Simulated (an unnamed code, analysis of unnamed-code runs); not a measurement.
## BPO4 (I-4), nudged elastic band: V_O hop (2.4 Å) (q = +1)

Aim: the barrier of one jump in BPO4 (I-4) at charge +1: V_O hop (2.4 Å). The model is a cell of 48 host atoms with 1 O taken out; O is the atom that moves.

Main program and level: unnamed code; plane-wave PAW DFT, PBEsol; nudged elastic band between two relaxed defect structures at fixed charge in a uniform background.

**1. Starting point**

The cell holds 47 atoms: 8 B, 8 P and 31 O. Cell: a = 9.098 Å, b = 9.098 Å, c = 9.098 Å, α = 122.5°, β = 122.5°, γ = 85.8°. It derives from BPO4 (space group I-4). Nearest the centre at fractional (0.530, 0.401, 0.181): B24 at 0.86 Å, O29 at 1.19 Å, O39 at 2.09 Å, O26 at 2.09 Å, P37 at 2.16 Å, O21 at 2.65 Å, P43 at 2.70 Å, O38 at 2.78 Å. The cell carries charge +1.

The cell's shortest repeat is 8.8 Å.

**2. Relaxation of the start point, charge +1**

A barrier is counted from a minimum, so both ends are relaxed first. Small random displacements break the symmetry of the ideal sites, so that the defect can distort if it gains by it. The charge of +1 is set by the electron count, and a uniform background keeps the cell neutral. The cell holds an odd number of electrons, so the run is spin-polarised with the moment held at 1 μB.

Contents of qp1_M1.start/input.yaml:

```yaml
crystal:
  lattice:
    - [-4.37728491, 4.37728491, 6.66684129]
    - [4.37728491, -4.37728491, 6.66684129]
    - [4.37728491, 4.37728491, -6.66684129]
  atoms:
    - { symbol: B, position: [0.125, 0.375, 0.25] }
    - { symbol: P, position: [0.0, 0.0, 0.0] }
    - { symbol: O, position: [0.13244721, 0.19313196, 0.19859702] }
    - { symbol: O, position: [0.30686804, 0.00546505, 0.43931524] }
    - { symbol: O, position: [0.06614981, 0.36755279, 0.06068476] }
    - { symbol: B, position: [0.125, 0.375, 0.75] }
    - { symbol: P, position: [0.0, 0.0, 0.5] }
    - { symbol: O, position: [0.13244721, 0.19313196, 0.69859702] }
    - { symbol: O, position: [0.30686804, 0.00546505, 0.93931524] }
    - { symbol: O, position: [0.49453495, 0.43385019, 0.80140298] }
    - { symbol: O, position: [0.06614981, 0.36755279, 0.56068476] }
    - { symbol: B, position: [0.125, 0.875, 0.25] }
    - { symbol: P, position: [0.0, 0.5, 0.0] }
    - { symbol: O, position: [0.13244721, 0.69313196, 0.19859702] }
    - { symbol: O, position: [0.30686804, 0.50546505, 0.43931524] }
    - { symbol: O, position: [0.49453495, 0.93385019, 0.30140298] }
    - { symbol: O, position: [0.06614981, 0.86755279, 0.06068476] }
    - { symbol: B, position: [0.125, 0.875, 0.75] }
    - { symbol: P, position: [0.0, 0.5, 0.5] }
    - { symbol: O, position: [0.13244721, 0.69313196, 0.69859702] }
    - { symbol: O, position: [0.30686804, 0.50546505, 0.93931524] }
    - { symbol: O, position: [0.49453495, 0.93385019, 0.80140298] }
    - { symbol: O, position: [0.06614981, 0.86755279, 0.56068476] }
    - { symbol: B, position: [0.625, 0.375, 0.25] }
    - { symbol: P, position: [0.5, 0.0, 0.0] }
    - { symbol: O, position: [0.63244721, 0.19313196, 0.19859702] }
    - { symbol: O, position: [0.80686804, 0.00546505, 0.43931524] }
    - { symbol: O, position: [0.99453495, 0.43385019, 0.30140298] }
    - { symbol: O, position: [0.56614981, 0.36755279, 0.06068476] }
    - { symbol: B, position: [0.625, 0.375, 0.75] }
    - { symbol: P, position: [0.5, 0.0, 0.5] }
    - { symbol: O, position: [0.63244721, 0.19313196, 0.69859702] }
    - { symbol: O, position: [0.80686804, 0.00546505, 0.93931524] }
    - { symbol: O, position: [0.99453495, 0.43385019, 0.80140298] }
    - { symbol: O, position: [0.56614981, 0.36755279, 0.56068476] }
    - { symbol: B, position: [0.625, 0.875, 0.25] }
    - { symbol: P, position: [0.5, 0.5, 0.0] }
    - { symbol: O, position: [0.63244721, 0.69313196, 0.19859702] }
    - { symbol: O, position: [0.80686804, 0.50546505, 0.43931524] }
    - { symbol: O, position: [0.99453495, 0.93385019, 0.30140298] }
    - { symbol: O, position: [0.56614981, 0.86755279, 0.06068476] }
    - { symbol: B, position: [0.625, 0.875, 0.75] }
    - { symbol: P, position: [0.5, 0.5, 0.5] }
    - { symbol: O, position: [0.63244721, 0.69313196, 0.69859702] }
    - { symbol: O, position: [0.80686804, 0.50546505, 0.93931524] }
    - { symbol: O, position: [0.99453495, 0.93385019, 0.80140298] }
    - { symbol: O, position: [0.56614981, 0.86755279, 0.56068476] }
total_charge: 1
basis:
  ecutwfc: 420
  xc_grid: 2
hamiltonian:
  xc: pbesol
kpoints:
  mp_grid: { grid: [1, 1, 1] }
magnetization:
  spin_polarized: true
  initial_magnetization: 1
  spin_locking: { lock_magnetization: hard }
scf:
  occupations: { method: fixed }
  max_iter: 80
output:
  forces: true
relax:
  f_tol: 0.02
  max_steps: 70
  random_displacement: { amplitude: 0.03, seed: 5083 }
```

Run with:

```bash
$ dft run input.yaml --threads 4 --pin off --max-ram 7536MiB --backend cpu --events-out ev --progress --plain --runs-dir out
```

Numbers of over 12 decimals in the logs are rounded to 6 here.

What it wrote:

```text
[... repeated set-up lines and file paths are left out, and long positions are rounded to six places ...]
The last accepted step is kept in <dir> (removed where the run ends without a failure and the disk answers)
Engine: dft, aarch64-unknown-linux-gnu
Pseudopotentials: kind: paw
Pseudopotential: B, paw, valence charge 3, recommended cutoff 420 eV (normal), B.paw
Pseudopotential: P, paw, valence charge 5, recommended cutoff 420 eV (normal), P.paw
Pseudopotential: O, paw, valence charge 6, recommended cutoff 420 eV (normal), O.paw
Functional definition: PBEsol
  exchange = pbesol_x
  correlation = pbesol_c
Crystal: 47 atoms, lattice volume = 510.963 Å³
Basis set: ecut = 420 eV, 9987 PW (Γ), exchange–correlation on 128×128×128 points (8 copies of the dense FFT grid, shifted against one another)
Bands: 172, of which v1, the nominal top of the filled ones, is band 125 counted from 1 (124 counted from 0)
Symmetry: 1 space group operations
k-points: 1
Non-local potential: B, projectors of the file, l = 0: 2, l = 1: 2, l = 2: 1
Non-local potential: P, projectors of the file, l = 0: 2, l = 1: 2, l = 2: 2
Non-local potential: O, projectors of the file, l = 0: 2, l = 1: 2, l = 2: 1
PAW form: soft (Blöchl's): semilocal exchange-correlation on the pseudo side does not see the compensation charge
PAW frozen core: B, regenerated for the run's functional, and the local potential with it (the file was generated under x = pbe(κ = 0.804, μ = 0.219515), c = pbe(β = 0.066725))
PAW frozen core: P, regenerated for the run's functional, and the local potential with it (the file was generated under x = pbe(κ = 0.804, μ = 0.219515), c = pbe(β = 0.066725))
PAW frozen core: O, regenerated for the run's functional, and the local potential with it (the file was generated under x = pbe(κ = 0.804, μ = 0.219515), c = pbe(β = 0.066725))
PAW one-centre angular grid: B, 110 points (default); XC on 64 Gauss nodes
PAW one-centre angular grid: P, 110 points (default); XC on 64 Gauss nodes
PAW one-centre angular grid: O, 110 points (default); XC on 64 Gauss nodes
Initial density: superposition of atomic densities (chi_scale 0.1, normalization cell, long waves kept (reshape's long-wave potential 0.14 eV rms))
Starting moments: Σ|m| = 1 μB on 47 of 47 sites
Initial wavefunctions: pseudopotential atomic-orbital guess
Functional: x = pbesol(κ = 0.804, μ = 0.123457), c = pbesol(β = 0.046)
SCF iter   1: F=—  HF=-24580.397012 eV  |F-HF|=—  |Δ(HF+E_count)|=         —  Δρ=6.46e-2 (↑6.28e-2 ↓6.46e-2)  dr2=6.79e1  dr2_m=1.88e-1  M=1.000 μB ∫|m|=1.029 μB  β_m=0.30  ethr=3.10e-3  ⟨swp⟩=6.0  Hψ=1172  notcnv=0  defer=90
preconditioner: auto → Resta (q_TF=auto, 2.420 Å⁻¹)  ε∞=2.9  [insulator: Δε(μ)=2.572 eV  Ē_g=18.680 eV  n_scr=120 (ndim 8)  ℏωp=25.9 eV  f_vac=0.065  ε∞_Penn≈2.9]
spin=Collinear: Resta preconditioning applied to the charge; magnetization (m = ρ↑ − ρ↓) channel mixes plain (no charge-response kernel on spin).
SCF iter   2: F=—  HF=-24564.316399 eV  |F-HF|=—  |Δ(HF+E_count)|=    1.61e1  Δρ=3.21e-2 (↑3.11e-2 ↓3.21e-2)  dr2=1.54e1  dr2_m=9.01e-2  M=1.000 μB ∫|m|=1.024 μB  β_m=0.42  ethr=3.10e-3  ⟨swp⟩=3.0  Hψ=604  notcnv=0  defer=91
SCF iter   3: F=—  HF=-24560.695050 eV  |F-HF|=—  |Δ(HF+E_count)|=    3.62e0  Δρ=1.29e-2 (↑1.27e-2 ↓1.29e-2)  dr2=1.46e0  dr2_m=1.59e-2  M=1.000 μB ∫|m|=1.052 μB  β_m=0.67  ethr=3.10e-3  ⟨swp⟩=2.5  Hψ=536  notcnv=0  defer=91
SCF iter   4: F=—  HF=-24560.587273 eV  |F-HF|=—  |Δ(HF+E_count)|=   1.08e-1  Δρ=1.67e-3 (↑1.63e-3 ↓1.67e-3)  dr2=4.70e-2  dr2_m=2.07e-4  M=1.000 μB ∫|m|=1.047 μB  β_m=0.65  ethr=5.86e-4  ⟨swp⟩=4.0  Hψ=630  notcnv=0  defer=91
SCF iter   5: F=—  HF=-24560.595955 eV  |F-HF|=—  |Δ(HF+E_count)|=   8.68e-3  Δρ=7.32e-4 (↑7.17e-4 ↓7.32e-4)  dr2=9.09e-3  dr2_m=5.81e-5  M=1.000 μB ∫|m|=1.046 μB  β_m=0.73  ethr=1.89e-5  ⟨swp⟩=3.5  Hψ=519  notcnv=0  defer=91
SCF iter   6: F=—  HF=-24560.602764 eV  |F-HF|=—  |Δ(HF+E_count)|=   6.81e-3  Δρ=3.29e-4 (↑2.99e-4 ↓3.29e-4)  dr2=1.76e-3  dr2_m=9.30e-6  M=1.000 μB ∫|m|=1.045 μB  β_m=0.75  ethr=3.65e-6  ⟨swp⟩=3.0  Hψ=584  notcnv=0  defer=91
SCF iter   7: F=—  HF=-24560.604132 eV  |F-HF|=—  |Δ(HF+E_count)|=   1.37e-3  Δρ=1.23e-4 (↑1.10e-4 ↓1.23e-4)  dr2=2.39e-4  dr2_m=2.00e-6  M=1.000 μB ∫|m|=1.045 μB  β_m=0.73  ethr=7.08e-7  ⟨swp⟩=2.5  Hψ=516  notcnv=0  defer=91
SCF iter   8: F=—  HF=-24560.604272 eV  |F-HF|=—  |Δ(HF+E_count)|=   1.40e-4  Δρ=6.19e-5 (↑5.39e-5 ↓6.19e-5)  dr2=5.93e-5  dr2_m=4.45e-7  M=1.000 μB ∫|m|=1.045 μB  β_m=0.69  ethr=9.59e-8  ⟨swp⟩=3.0  Hψ=526  notcnv=0  defer=91
SCF iter   9: F=-24560.604307 eV  HF=-24560.604300 eV  |F-HF|=7.18e-6  |Δ(HF+E_count)|=   2.76e-5  Δρ=1.73e-5 (↑1.67e-5 ↓1.73e-5)  dr2=6.04e-6  dr2_m=3.73e-8  M=1.000 μB ∫|m|=1.045 μB  ethr=4.02e-9  ⟨swp⟩=4.0  Hψ=1237  notcnv=0
SCF 1 converged in 9 iterations: F = -24560.604307 eV  dr2 = 6.04e-6
  greatest PAW one-centre occupation: 0.870 electrons in one spin orbital (limit 2), on the O atom at site 34 (counted from 0), in its partial waves of l = 0
relax step   1: F+E_penalty+E_count = -24560.60430696 eV  Δ(F+E_penalty+E_count) = +0.000e0 eV  max|allowed force component| = 3.434e0 eV/Å  Δτ_max = 0.0000 Å  (9 SCF iters, dr2 threshold 1.00e-5 eV, accepted)
[... the SCF cycles and remarks between the steps are left out from here to the last step ...]
relax step   2: F+E_penalty+E_count = -24561.70181621 eV  Δ(F+E_penalty+E_count) = -1.098e0 eV  max|allowed force component| = 2.570e0 eV/Å  Δτ_max = 0.1387 Å  (6 SCF iters, dr2 threshold 1.00e-4 eV, accepted)
relax step   3: F+E_penalty+E_count = -24562.50373751 eV  Δ(F+E_penalty+E_count) = -8.019e-1 eV  max|allowed force component| = 1.654e0 eV/Å  Δτ_max = 0.1948 Å  (7 SCF iters, dr2 threshold 1.00e-4 eV, accepted)
relax step   4: F+E_penalty+E_count = -24562.69175789 eV  Δ(F+E_penalty+E_count) = -1.880e-1 eV  max|allowed force component| = 5.155e-1 eV/Å  Δτ_max = 0.2000 Å  (6 SCF iters, dr2 threshold 1.00e-4 eV, accepted)
relax step   5: F+E_penalty+E_count = -24562.71564240 eV  Δ(F+E_penalty+E_count) = -2.388e-2 eV  max|allowed force component| = 1.693e-1 eV/Å  Δτ_max = 0.0453 Å  (5 SCF iters, dr2 threshold 2.58e-5 eV, accepted)
relax step   6: F+E_penalty+E_count = -24562.71688053 eV  Δ(F+E_penalty+E_count) = -1.238e-3 eV  max|allowed force component| = 1.306e-1 eV/Å  Δτ_max = 0.1145 Å  (7 SCF iters, dr2 threshold 2.78e-6 eV, accepted)
relax step   7: F+E_penalty+E_count = -24562.72222773 eV  Δ(F+E_penalty+E_count) = -5.347e-3 eV  max|allowed force component| = 1.165e-1 eV/Å  Δτ_max = 0.0403 Å  (7 SCF iters, dr2 threshold 1.84e-6 eV, accepted)
relax step   8: F+E_penalty+E_count = -24562.72462415 eV  Δ(F+E_penalty+E_count) = -2.396e-3 eV  max|allowed force component| = 2.132e-2 eV/Å  Δτ_max = 0.0208 Å  (5 SCF iters, dr2 threshold 8.08e-6 eV, accepted)
SCF iter   1: F=—  HF=-24562.725767 eV  |F-HF|=—  |Δ(HF+E_count)|=         —  Δρ=2.43e-4 (↑2.37e-4 ↓2.43e-4)  dr2=4.50e-4  dr2_m=5.99e-6  M=1.000 μB ∫|m|=1.040 μB  β_m=0.30  ethr=1.77e-6  ⟨swp⟩=3.0  Hψ=656  notcnv=0  defer=91
SCF iter   2: F=—  HF=-24562.725687 eV  |F-HF|=—  |Δ(HF+E_count)|=   8.00e-5  Δρ=1.73e-4 (↑1.68e-4 ↓1.73e-4)  dr2=2.27e-4  dr2_m=3.30e-6  M=1.000 μB ∫|m|=1.040 μB  β_m=0.65  ethr=1.81e-7  ⟨swp⟩=2.0  Hψ=377  notcnv=0  defer=91
SCF iter   3: F=—  HF=-24562.725644 eV  |F-HF|=—  |Δ(HF+E_count)|=   4.29e-5  Δρ=3.46e-5 (↑3.34e-5 ↓3.46e-5)  dr2=1.42e-5  dr2_m=5.95e-8  M=1.000 μB ∫|m|=1.040 μB  β_m=0.56  ethr=9.11e-8  ⟨swp⟩=2.0  Hψ=449  notcnv=0  defer=91
SCF iter   4: F=—  HF=-24562.724767 eV  |F-HF|=—  |Δ(HF+E_count)|=   8.77e-4  Δρ=1.15e-5 (↑1.05e-5 ↓1.15e-5)  dr2=9.52e-7  dr2_m=2.96e-8  M=1.000 μB ∫|m|=1.040 μB  β_m=0.78  ethr=5.69e-9  ⟨swp⟩=3.0  Hψ=530  notcnv=0  defer=91
SCF iter   5: F=—  HF=-24562.724767 eV  |F-HF|=—  |Δ(HF+E_count)|=   2.21e-7  Δρ=3.36e-6 (↑3.36e-6 ↓3.31e-6)  dr2=1.55e-7  dr2_m=6.17e-10  M=1.000 μB ∫|m|=1.040 μB  β_m=0.72  ethr=3.82e-10  ⟨swp⟩=2.0  Hψ=502  notcnv=0  defer=91
SCF iter   6: F=-24562.724767 eV  HF=-24562.724767 eV  |F-HF|=1.10e-8  |Δ(HF+E_count)|=   9.67e-9  Δρ=1.65e-6 (↑1.37e-6 ↓1.65e-6)  dr2=3.10e-8  dr2_m=3.92e-10  M=1.000 μB ∫|m|=1.040 μB  ethr=4.02e-11  ⟨swp⟩=5.0  Hψ=1007  notcnv=0
SCF 9 converged in 6 iterations: F = -24562.724767 eV  dr2 = 3.10e-8
relax step   9: F+E_penalty+E_count = -24562.72476736 eV  Δ(F+E_penalty+E_count) = -1.432e-4 eV  max|allowed force component| = 4.888e-3 eV/Å  Δτ_max = 0.0037 Å  (6 SCF iters, accepted)
SCF converged after 6 iterations
Stability checked in part: among states of this total moment the steps that led to this state did not find it unstable. No probe was made; neither looks for a lower state of another moment (fixed_total_moment; see scf.lower_state_search)
Magnetization: 1.0000 μB (125.0000 up, 124.0000 down)
Absolute magnetization: 1.0472 μB (∫|ρ↑−ρ↓|, with the PAW one-centre terms)
Spin contamination: 0.0016 ħ² per cell (⟨S²⟩ above its minimum at these occupations)
Per-site moments (μB) at R_I (Å): [(-0.000481254, 0.599510), (2.1217212823880637e-5, 0.632858), (-0.000248398, 0.599510), [... 44 left out ...]
Free energy (F): -24562.724767 eV
Harris-Foulkes:  -24562.724767 eV  (|F-HF|=1.10e-8)
Internal energy: -24562.724767 eV  (E = F + TS)
E sigma→0 (E₀):  -24562.724767 eV
Fermi energy:    3.963947 (↑ 3.963947, ↓ 2.577688) eV
--- Per-component energies (eV) ---
  E_band       = -1200.584974
  E_kinetic    = 6499.398315
  E_local      = -15919.369380  (includes V_loc(G=0)·N_el)
  E_nonlocal   = 1836.474169
  E_hartree    = 5644.396338
  E_xc         = -3000.157363
  E_vxc        = -3685.233792  (∫ρ·V_xc dr)
  E_paw        = -9784.837264  (= ΣΔE_a)
  E_vpaw       = -1220.725323  (= ΣTr[D̂ρ^β])
  E_aug_tail   = 0.078946  (compensation charges beyond the density's cutoff)
  E_ewald      = -9840.288909
  E_core_change = 1.580381  (= ΣΔE_core)
  E_smearing   = -0.000000  (= −TS)
  E_closure    = 0.000000  (closes the sum)
  E_deformation_potential = 11.950635  (in the stress; not in F)
  Σ components = -24562.724767   (vs F -24562.724767, Δ=0.00e0)
--- Forces (eV/Å), atoms counted from 1 ---
  atom   1  B     -0.00002643    -0.00176840    -0.00254518
  atom   2  P     -0.00128710    -0.00233632    -0.00097041
  [... 6 atoms left out ...]
  atom   9  O      0.00026613    -0.00011457    -0.00104692
  [... 11 atoms left out ...]
  atom  21  O      0.00107917    -0.00019153    -0.00049418
  [... 2 atoms left out ...]
  atom  24  B     -0.00240028     0.00462411     0.00133556
  atom  25  P      0.00354197     0.00049014     0.00415807
  atom  26  O      0.00058506     0.00046486    -0.00041566
  [... 2 atoms left out ...]
  atom  29  O      0.00241459     0.00312110     0.00063795
  [... 7 atoms left out ...]
  atom  37  P     -0.00092768    -0.00155914    -0.00469244
  atom  38  O     -0.00115855     0.00023599     0.00014779
  atom  39  O     -0.00024101     0.00065280    -0.00109341
  [... 3 atoms left out ...]
  atom  43  P      0.00488737     0.00172453     0.00194080
  [... 4 atoms left out ...]
  max |Σ_I F_I| component: 3.51e-5 eV/Å
--- Relaxed structure (9 steps of the walk, 9 accepted, 0 SCFs on fresh bases) ---
  F+E_penalty+E_count = -24562.72476736 eV   max|allowed force component| = 4.888e-3 eV/Å
  atoms:
    - { symbol: B, position: [0.128465, 0.376594, 0.245895] }
    - { symbol: P, position: [0.002897, 0.004937, 0.004440] }
    [... 6 atoms left out ...]
    - { symbol: O, position: [0.309654, 0.008713, 0.945007] }
    [... 11 atoms left out ...]
    - { symbol: O, position: [0.298517, 0.511329, 0.935280] }
    [... 2 atoms left out ...]
    - { symbol: B, position: [0.654448, 0.353486, 0.222948] }
    - { symbol: P, position: [0.497812, -0.006446, -0.003078] }
    - { symbol: O, position: [0.635060, 0.192156, 0.198934] }
    [... 2 atoms left out ...]
    - { symbol: O, position: [0.532403, 0.362526, 0.055986] }
    [... 7 atoms left out ...]
    - { symbol: P, position: [0.490039, 0.502599, -0.002287] }
    - { symbol: O, position: [0.629916, 0.689248, 0.199400] }
    - { symbol: O, position: [0.803051, 0.501252, 0.417075] }
    [... 3 atoms left out ...]
    - { symbol: P, position: [0.508014, 0.503601, 0.511594] }
    [... 4 atoms left out ...]
```

The job ended after 29 s (4 threads of Arm Neoverse V2, shared host; peak memory 0.81 GiB).

Step by step:

```tsv
step	energy less that of the first step (eV)	largest force component (eV/Å)
1	0.0000	3.4340
2	-1.0975	2.5700
3	-1.8994	1.6536
4	-2.0875	0.5155
5	-2.1113	0.1693
6	-2.1126	0.1306
7	-2.1179	0.1165
8	-2.1203	0.0213
9	-2.1205	0.0049
```

The atoms that moved most (Å, from the sites as typed, ahead of the random displacement, the mean shift of all atoms taken out):

```tsv
atom	dx	dy	dz	length
B24	-0.343	0.104	0.232	0.427
O29	0.103	-0.147	-0.229	0.291
O39	-0.101	-0.096	0.093	0.168
O15	-0.015	-0.027	0.094	0.099
O21	0.043	-0.080	0.009	0.091
O44	0.028	0.084	0.006	0.089
P37	0.043	-0.065	-0.035	0.086
O28	0.010	0.013	0.083	0.085
```

Neighbours of O29 at the end:

```tsv
atom	distance (Å)
B24	1.362
P37	1.577
O26	2.369
O39	2.401
O21	2.495
O10	2.504
O38	2.511
O8	3.010
```

Read from the output:

* free energy: -24562.7248 eV
* total moment: 1 μB
* integral of the absolute spin density: 1.047 μB
* spin contamination: 0.001596
* largest move from the ideal geometry of this structure, a common shift of the far atoms taken out: 0.4303 Å

The relaxation gained 2.120 eV and ended with a largest force component of 0.0049 eV/Å.

(Part 1 of 4 ends here.)

[Logs are printed without paths, hosts, clocks, repeated set-up lines and the standing remarks that a program may print on its own settings, such as how far it seeks lower states.]

[Hosts, paths, dates, database ids (printed as entryN), source tags and the programs' standing remarks are cut or masked in the printed files.]
